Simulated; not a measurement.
# Charge state 0 of Au_Al in AlN (P6_3mc), part 2 of 2

One charge state (0) of a substitutional impurity in AlN (P6_3mc), run in a cell of 72 host atoms with 1 Al taken out and 1 Au put in.

Plane-wave PAW DFT, r2SCAN; relaxation and single points of a defect supercell.

So far: The starting structure; Relaxing the atoms, r2SCAN.

### 2. Relaxing the atoms, r2SCAN (continued)

Level of this step: plane-wave PAW DFT, r2SCAN; relaxation of all atoms of a defect supercell; PAW set soft_1.

Relaxation path:

```tsv
step	energy less that of the first step (eV)	largest force component (eV/Å)
1	0.0000	7.6431
2	-3.8636	2.0524
3	-4.6882	0.3473
4	-4.7140	0.1514
5	-4.7211	0.0194
6	-4.7211	0.0194
```

The atoms that moved most (Å, from the sites as typed, ahead of the random displacement, the mean shift of all atoms taken out):

```tsv
atom	dx	dy	dz	length
N43	0.043	0.283	-0.082	0.298
N11	-0.221	-0.176	-0.080	0.294
N40	0.000	-0.001	0.231	0.231
N35	0.149	-0.087	-0.074	0.188
Au34	-0.104	0.063	-0.039	0.128
Al66	0.038	0.036	0.016	0.055
Al41	0.014	0.036	-0.036	0.053
Al2	-0.010	-0.050	0.016	0.053
```

The largest force component ends at 0.0194 eV/Å, within the tolerance of 0.02 eV/Å. The energy fell by 4.72 eV, counted from the randomly displaced start.

Neighbours of Au34 at the end:

```tsv
atom	distance (Å)
N43	2.116
N11	2.116
N40	2.173
N35	2.179
Al42	3.030
N36	3.032
Al10	3.033
Al41	3.052
Al9	3.055
```

### 3. Levels and charges at this geometry

Defect states can disperse in a cell of this size, so the energy is taken again at a 2×2×2 shifted mesh, on the relaxed structure. This run also reports how far each state near the gap is spread, and the spin density at the nuclei.

The sampling is now a 2×2×2 shifted mesh.

File q0_M2.point/input.yaml:

```yaml
crystal:
  checkpoint: "../q0_M2.relax.run"
  host: checkpoint
basis:
  ecutwfc: 500
  xc_grid: 2
hamiltonian:
  xc: r2scan
  pseudopotentials: { kind: paw, paw: { folder: soft_1 } }
kpoints:
  mp_grid: { grid: [2, 2, 2], shift: [0.5, 0.5, 0.5] }
magnetization:
  spin_polarized: true
  initial_magnetization: 2
  spin_locking: { lock_magnetization: hard }
scf:
  occupations: { method: fermi_dirac, width: 0.01 }
  max_iter: 60
output:
  forces: true
  eigenvalues: true
  charged_corrections:
    epsilon: [4.49, 4.49, 4.72]
    static_epsilon: [8.15, 8.15, 9.65]
    defect_position: [0.444444, 0.555556, 0.499602]
  eigenstates: { localisation: true }
  populations: true
  efg: {}
  band_densities: [{ bands: [v1, v1] }, { bands: [c1, c1] }]
  write_density: true
  write_potential: true
  volumetric_format: npy
  elf: true
checkpoint:
  read: "../q0_M2.relax.run"
  write: "../q0_M2.point.run"
  compress: false
  write_wavefunctions: false
  write_every: 100000
```

Started as:

```
dft run input.yaml --threads 4 --pin off --max-ram 15073MiB --backend cpu --events-out ev --progress --plain --runs-dir out
```

Numbers of over 12 decimals in the logs are rounded to 6 here.

The log of the run:

```text
[...]
crystal.checkpoint: the structure is that of <dir>, a `relax` run, at its step 6: its result, under r2scan at a charge of 0 e; 72 atoms read, 0 with a starting moment; crystal.structure_sha256 for this input is
Au: output.efg is read without spin–orbit coupling, which moves field gradients at and beside such atoms by some per cent and up to a factor of two; PAW files take it under magnetization.noncollinear and magnetization.spin_orbit
[...]
Crystal: 72 atoms, lattice volume = 748.907 Å³
Basis set: ecut = 500 eV, 18913 PW (Γ), exchange–correlation on 144×144×150 points (8 copies of the dense FFT grid, shifted against one another)
Bands: 225, of which v1, the nominal top of the filled ones, is band 152 counted from 1 (151 counted from 0)
Symmetry: 1 space group operations
[...]
k-points: 4 of 8 (time reversal used)
[...]
Stability of the state it starts from, as read at its close in the collinear treatment: not read, because the mixer in use, unlike msr1, does not test its closes by its own steps (another_mixer); its run was given moments
Starting moments: Σ|m| = 2 μB on 72 of 72 sites; this step starts from the density that it was given
[...]
SCF iter  11: F=-46041.462409 eV  HF=-46041.462409 eV  |F-HF|=1.56e-9  |Δ(HF+E_count)|=   7.95e-9  Δρ=7.35e-7 (↑4.58e-7 ↓7.35e-7)  dr2=6.16e-9  dr2_τ=8.20e-11  dr2_m=5.58e-10  M=2.000 μB ∫|m|=2.192 μB  ethr=4.50e-12  ⟨swp⟩=6.0  Hψ=7584  notcnv=0
SCF 1 converged in 11 iterations: F = -46041.462409 eV  dr2 = 6.16e-9
[...]
this state was not tested for a lower state beside it, because the mixer in use, unlike msr1, does not test its closes by its own steps (another_mixer; see scf.mixing.algorithm and scf.lower_state_search)
SCF converged after 11 iterations
Magnetization: 2.0000 μB (153.0000 up, 151.0000 down)
Absolute magnetization: 2.1950 μB (∫|ρ↑−ρ↓|, with the PAW one-centre terms)
[...]
Per-site moments (μB) at R_I (Å): [(4.253408203369296e-5, 0.775331), (0.0003615, 0.748542), (-3.084847476838977e-5, 0.775431), [... 69 left out ...]
Free energy (F): -46041.462409 eV
[...]
Internal energy: -46041.462406 eV  (E = F + TS)
E sigma→0 (E₀):  -46041.462407 eV
Entropy (-TS):   -0.000003 eV (-0.000 meV/atom)
Fermi energy:    8.566943 (↑ 10.330291, ↓ 8.566943) eV
[...]
--- Forces (eV/Å), atoms counted from 1 ---
  atom   1  Al     0.03375761    -0.01845075    -0.02031471
  atom   2  Al    -0.04402169    -0.02631653    -0.01201829
  [... 8 atoms left out ...]
  atom  11  N      0.02160174     0.12143435    -0.04848411
  [... 1 atom left out ...]
  atom  13  Al     0.02673633    -0.00818921    -0.03020525
  [... 19 atoms left out ...]
  atom  33  Al     0.02856806    -0.01971202    -0.02729227
  atom  34  Au     0.01743573    -0.00013330    -0.01533637
  atom  35  N      0.03607860    -0.02981547     0.02953046
  atom  36  N     -0.03915372     0.02940473     0.03806555
  atom  37  Al     0.02155992    -0.01791444    -0.03312503
  [... 2 atoms left out ...]
  atom  40  N     -0.03270861     0.01789132     0.04626609
  [... 2 atoms left out ...]
  atom  43  N     -0.11832815    -0.07440385    -0.04415954
  [... 1 atom left out ...]
  atom  45  Al     0.01930880    -0.01454151    -0.03254499
  [... 27 atoms left out ...]
  max |Σ_I F_I| component: 6.53e-3 eV/Å
--- PAW observables at the nuclei: V_zz in 10²¹ V/m², potentials from the cell's mean, atoms counted from 1 ---
  [... 20 lines on atoms farther from the defect left out ...]
  atom  11  N  V_zz =    +4.475584   η = 0.2315   by run symmetry: allowed
            electrostatic potential = -517.012171 V   contact ρ = 1412.030864 e/Å³   contact ρ_s (e/Å³): all electrons +0.188356, valence +0.385887
  [... 2 lines on atoms farther from the defect left out ...]
  atom  13  Al V_zz =    +0.950896   η = 0.4010   by run symmetry: allowed
[...]
atom  33  Al V_zz =    +0.884942   η = 0.0329   by run symmetry: allowed
[...]
atom  34  Au V_zz =   -42.567299   η = 0.7518   by run symmetry: allowed
[...]
atom  35  N  V_zz =    +7.698257   η = 0.1231   by run symmetry: allowed
[...]
atom  36  N  V_zz =    +0.394500   η = 0.3854   by run symmetry: allowed
[...]
atom  37  Al V_zz =    +0.907542   η = 0.4480   by run symmetry: allowed
[...]
atom  40  N  V_zz =    +7.101847   η = 0.0697   by run symmetry: allowed
[...]
atom  43  N  V_zz =    +4.272738   η = 0.2279   by run symmetry: allowed
[...]
atom  45  Al V_zz =    +0.950704   η = 0.4097   by run symmetry: allowed
[...]
--- Band table (eV; the first three rows and the last of 8) ---
[...]
[... further k-points left out ...]
--- Löwdin populations: 72 sites ---
  site symbol       q [e]    m [muB]
     0     Al      1.8609     0.0000
     1     Al      1.8806    -0.0055
  [... 8 atoms left out ...]
    10      N      6.0374     0.1947
  [... 1 atom left out ...]
    12     Al      1.8781    -0.0071
  [... 19 atoms left out ...]
    32     Al      1.8777    -0.0065
    33     Au     17.8708     0.5060
    34      N      5.9332     0.4649
    35      N      6.0578     0.0429
    36     Al      1.8716    -0.0062
  [... 2 atoms left out ...]
    39      N      5.9459     0.4118
  [... 2 atoms left out ...]
    42      N      6.0420     0.1822
  [... 1 atom left out ...]
    44     Al      1.8784    -0.0071
  [... 27 atoms left out ...]
  spilling = 0.008304 (of n_electrons = 304.000000)
--- Band densities, each state counted as filled ---
  window                                       electrons  max residual (eV)  cut levels
  bands: [v1, v1]                    1.000000 + 1.000000             2.2e-4           0
  bands: [c1, c1]                    1.000000 + 1.000000             1.6e-4           0
```

The job ended after 3.4 min (4 threads of Arm Neoverse V2, shared host; peak memory 4.7 GiB; 12 min of CPU time).

Under r2SCAN at a 2×2×2 shifted mesh the largest force component on this structure is 0.12 eV/Å, so it isn't at rest in these settings.

States next to the filling edge at the first k-point, on the run's own zero (eigenstates.tsv). The participation number counts the atoms that a state is spread over, of 72; bands count from 0.

```tsv
spin	band	energy (eV)	occupation	participation	largest share on	share
down	145	6.779	1.00	42.8	N7	0.04
down	146	6.819	1.00	38.3	N43	0.06
down	147	6.869	1.00	38.0	N35	0.06
down	148	6.971	1.00	28.1	Au34	0.10
down	149	7.032	1.00	30.4	N11	0.08
down	150	8.030	1.00	5.4	Au34	0.32
down	151	8.736	0.00	5.4	Au34	0.30
down	152	8.876	0.00	5.4	Au34	0.32
down	153	13.101	0.00	31.5	Au34	0.11
down	154	13.220	0.00	66.2	Al61	0.02
down	155	13.273	0.00	63.0	Al38	0.03
up	147	6.796	1.00	38.8	N43	0.06
up	148	6.891	1.00	39.7	N43	0.06
up	149	6.968	1.00	39.0	N11	0.06
up	150	7.612	1.00	6.5	Au34	0.28
up	151	7.835	1.00	5.8	Au34	0.31
up	152	7.935	1.00	7.0	Au34	0.28
up	153	12.744	0.00	14.1	Au34	0.20
up	154	13.206	0.00	66.4	Al61	0.03
up	155	13.257	0.00	63.6	Al38	0.03
up	156	13.461	0.00	62.7	Al18	0.03
up	157	13.535	0.00	65.5	Al5	0.02
```

Under r2SCAN at the first k-point of a 2×2×2 shifted mesh, the highest filled state is spin down, spread over 5 of 72 atoms, and the lowest empty one, 0.71 eV above it, is spin down, spread over 5 of 72 atoms.

Löwdin populations of the atoms near the centre, and their excess over far atoms of the same element, which can also hold differences between inequivalent host sites (the log counts sites from 0):

```tsv
atom	distance from the centre (Å)	electrons	excess
Au34	0.13	17.871	-
N35	2.08	5.933	-0.137
N40	2.13	5.946	-0.124
N11	2.18	6.037	-0.033
N43	2.18	6.042	-0.028
N36	3.07	6.058	-0.012
Al37	3.11	1.872	0.010
Al13	3.11	1.878	0.016
```

The largest moments in the atoms' spheres: Au34 0.47, N35 0.30, N40 0.27, N11 0.13, N43 0.12, N36 0.04 μB.

Isotropic hyperfine couplings from the contact spin densities (Fermi contact term with core polarisation, no dipolar part), the largest:

```tsv
atom	isotope	distance from the centre (Å)	contact spin density (e/Å³)	A (MHz)
Au34	197Au	0.13	-12.7	-73.2
N35	14N	2.08	0.638	15.3
N40	14N	2.13	0.604	14.5
Al26	27Al	3.12	-0.0856	-7.4
Al58	27Al	3.12	-0.0842	-7.3
Al45	27Al	3.12	-0.0797	-6.9
Al13	27Al	3.11	-0.0782	-6.8
Al33	27Al	3.12	-0.0629	-5.4
Al38	27Al	4.97	0.0574	5.0
Al37	27Al	3.11	-0.0568	-4.9
```

Spin density in the ac plane at fractional y = 0.556, through the centre, with atoms of Al and N and Au within 0.45 Å of it.

Ten even steps from '0' (-0.01 e/Å³) to '9' (0.51 e/Å³), each cell a mean:
```
00000000000000000000000000
00000000000000000000000000
00000000000000000000000000
00000000000000000000000000
00000000001210000000000000
00000000002651000000000000
00000000001530000000000000
00000000002971000000000000
00000000001220000000000000
00000000000000000000000000
00000000012830000000000000
00000000112641000000000000
00000000002462000000000000
00000000003630000000000000
00000000001210000000000000
00000000000000000000000000
00000000000000000000000000
00000000000000000000000000
00000000000110000000000000
00000000000000000000000000
00000000000000000000000000
00000000000000000000000000
00000000000000000000000000
00000000000000000000000000
```
Columns run along a (9.3 Å), rows up along c (10.0 Å). Atoms in or near the plane, at fractional coordinates: Al at (0.11, 0.50), N at (0.11, 0.19), Al at (0.11, 0.00), N at (0.11, 0.69), Au at (0.44, 0.50), N at (0.44, 0.19), Al at (0.44, 0.00), N at (0.44, 0.71), Al at (0.78, 0.50), N at (0.78, 0.19), Al at (0.78, 0.00), N at (0.78, 0.69).

ELF in the ac plane at fractional y = 0.556, through the centre, with atoms of Al and N and Au within 0.45 Å of it. It is the smooth field of the valence electrons, not physical close to the nuclei.

Values, 13 rows by 16 columns, each cell a mean:
```
0.60 0.08 0.12 0.63 0.73 0.69 0.21 0.05 0.47 0.73 0.73 0.42 0.04 0.27 0.71 0.73
0.32 0.10 0.11 0.34 0.50 0.36 0.14 0.10 0.23 0.46 0.47 0.22 0.08 0.17 0.44 0.53
0.33 0.47 0.47 0.31 0.14 0.34 0.55 0.56 0.48 0.21 0.19 0.41 0.49 0.43 0.24 0.15
0.78 0.58 0.63 0.75 0.23 0.67 0.70 0.39 0.82 0.40 0.44 0.80 0.48 0.76 0.60 0.25
0.67 0.70 0.72 0.62 0.15 0.31 0.54 0.56 0.50 0.18 0.33 0.75 0.66 0.76 0.45 0.17
0.25 0.45 0.44 0.23 0.13 0.28 0.41 0.41 0.31 0.14 0.13 0.33 0.47 0.37 0.20 0.18
0.48 0.06 0.06 0.42 0.31 0.34 0.62 0.65 0.41 0.27 0.51 0.28 0.06 0.17 0.66 0.70
0.51 0.10 0.16 0.49 0.42 0.23 0.37 0.40 0.26 0.36 0.62 0.43 0.07 0.29 0.64 0.68
0.18 0.16 0.15 0.18 0.22 0.15 0.18 0.18 0.14 0.20 0.26 0.16 0.16 0.16 0.25 0.31
0.64 0.70 0.71 0.58 0.17 0.51 0.71 0.68 0.69 0.29 0.31 0.68 0.69 0.72 0.45 0.18
0.77 0.49 0.57 0.73 0.23 0.63 0.67 0.41 0.78 0.38 0.43 0.78 0.37 0.72 0.58 0.25
0.49 0.80 0.77 0.42 0.10 0.31 0.72 0.81 0.56 0.15 0.18 0.61 0.82 0.72 0.28 0.10
0.26 0.11 0.10 0.31 0.45 0.37 0.11 0.12 0.21 0.44 0.43 0.18 0.13 0.12 0.38 0.44
```
Columns run along a (9.3 Å), rows up along c (10.0 Å). Atoms in or near the plane, at fractional coordinates: Al at (0.11, 0.50), N at (0.11, 0.19), Al at (0.11, 0.00), N at (0.11, 0.69), Au at (0.44, 0.50), N at (0.44, 0.19), Al at (0.44, 0.00), N at (0.44, 0.71), Al at (0.78, 0.50), N at (0.78, 0.19), Al at (0.78, 0.00), N at (0.78, 0.69).

Valence density in the ac plane at fractional y = 0.556, through the centre, with atoms of Al and N and Au within 0.45 Å of it. It is the smooth field of the valence electrons, not physical close to the nuclei.

Ten steps, logarithmic in the rise over the least value, from '_' (0 e/Å³) to '@' (13 e/Å³), each cell a mean:
```
::..____..::------::..____..::----::::______::::----
::..____..::::--::::..____..::----::::..__..::::----
....____....::::::....____....::::....______..::::::
..__________........................__________......
....::::......__....::----::....__....::::::....____
::--======::......--++**++==::....::--==++==--::....
--++******--::..::==**####++--....::==******==::....
--++**##**--::....--++****==::....::==**##**==::....
::==++**==::..__..::--====--..____..--++**++--..__..
..::------..____..::======::..____..::------::..____
............__..::++##%%##++::..____................
..________......--**@@@@@@##--........______..::::::
::..____..::::::--**%%@@@@**--::::::::______::::----
::..____..::::::::==**##**==::::::::::..__..::::----
....____..........::::----::....::::..______..::::::
..__________....__........____......__________......
....::::....______....::::....____......::......____
::--====--::......::======--::......--======--::....
--++****++--::..::--++****++--....::==******==::....
--++**##**--::..::--**##**++--....::==**##**==::....
::==++**==::..__..::==++++==::..__..--++**++--..__..
..::------..______..::----::..____..::------::..____
....................................................
....______..::::::..______....::::::..______..::::::
```
Columns run along a (9.3 Å), rows up along c (10.0 Å). Atoms in or near the plane, at fractional coordinates: Al at (0.11, 0.50), N at (0.11, 0.19), Al at (0.11, 0.00), N at (0.11, 0.69), Au at (0.44, 0.50), N at (0.44, 0.19), Al at (0.44, 0.00), N at (0.44, 0.71), Al at (0.78, 0.50), N at (0.78, 0.19), Al at (0.78, 0.00), N at (0.78, 0.69).

From the caveats of place-levels on the r2SCAN run of this state at a 2×2×2 shifted mesh, each cut to its opening words:

- charge 0 (2 μB): its displacements don't fall off away from the defect: farther atoms stand 0.011 Å off the host's places
- charge 0 (2 μB): flagged: stability check not made

### 4. Summary of results

- charge: 0
- total moment: 2.00 μB, locked in the input
- energy gained in the first finished relaxation of this state as set up: 4.72 eV, from the randomly displaced start
- largest displacement from the ideal sites: 0.30 Å
- neighbours of Au34: N 2.12, N 2.12, N 2.17, N 2.18, Al 3.03, N 3.03, Al 3.03, Al 3.05, Al 3.05 Å
- move of Au34 off its site: 0.13 Å
- highest filled state at the first k-point: spin down, spread over 5 of 72 atoms
- lowest empty state at the first k-point: 0.71 eV above it, spin down, spread over 5 of 72 atoms
- largest moment in an atom's sphere: 0.47 μB on Au34
- largest contact hyperfine coupling: -73 MHz (197Au, Au34)

What this shows: At charge 0 the cell relaxes by 4.72 eV from its start (a figure that depends in part on that start) in its first finished relaxation; after the last one (r2SCAN) atoms stand up to 0.30 Å from the ideal sites; at the first k-point the highest filled state is spread over 5 of 72 atoms and the lowest empty one lies 0.71 eV above it. place-levels (r2SCAN) holds charge 0 at 2 μB (lowest) and 0 μB (0.36 eV over the lowest), and puts (+1/0) at 0.81 eV and (0/−1) at 1.67 eV above the valence top, with a gap of 4.88 eV. The energy fell by 4.721 eV from the randomly displaced start; against the sites as typed, N43 ends farthest off, by 0.30 Å, once the mean shift is taken out. Limits: r2SCAN makes the gap too small and tends to spread out bound carriers; spin–orbit coupling, which can matter with heavy atoms, is left out; force components of up to 0.12 eV/Å remain in a run at the final settings.

[Logs are printed without paths, hosts, clocks, repeated set-up lines and the standing remarks that a program may print on its own settings, such as how far it seeks lower states.]

[Hosts, paths, dates, database ids (printed as entryN), source tags and the programs' standing remarks are cut or masked in the printed files.]

[A defect's name tells the site on which it was built; relaxed atoms can leave that site.]

[For some hosts the program warned that the k-mesh of the response run may be too coarse for force constants and the static dielectric constant; such warnings are not shown here.]
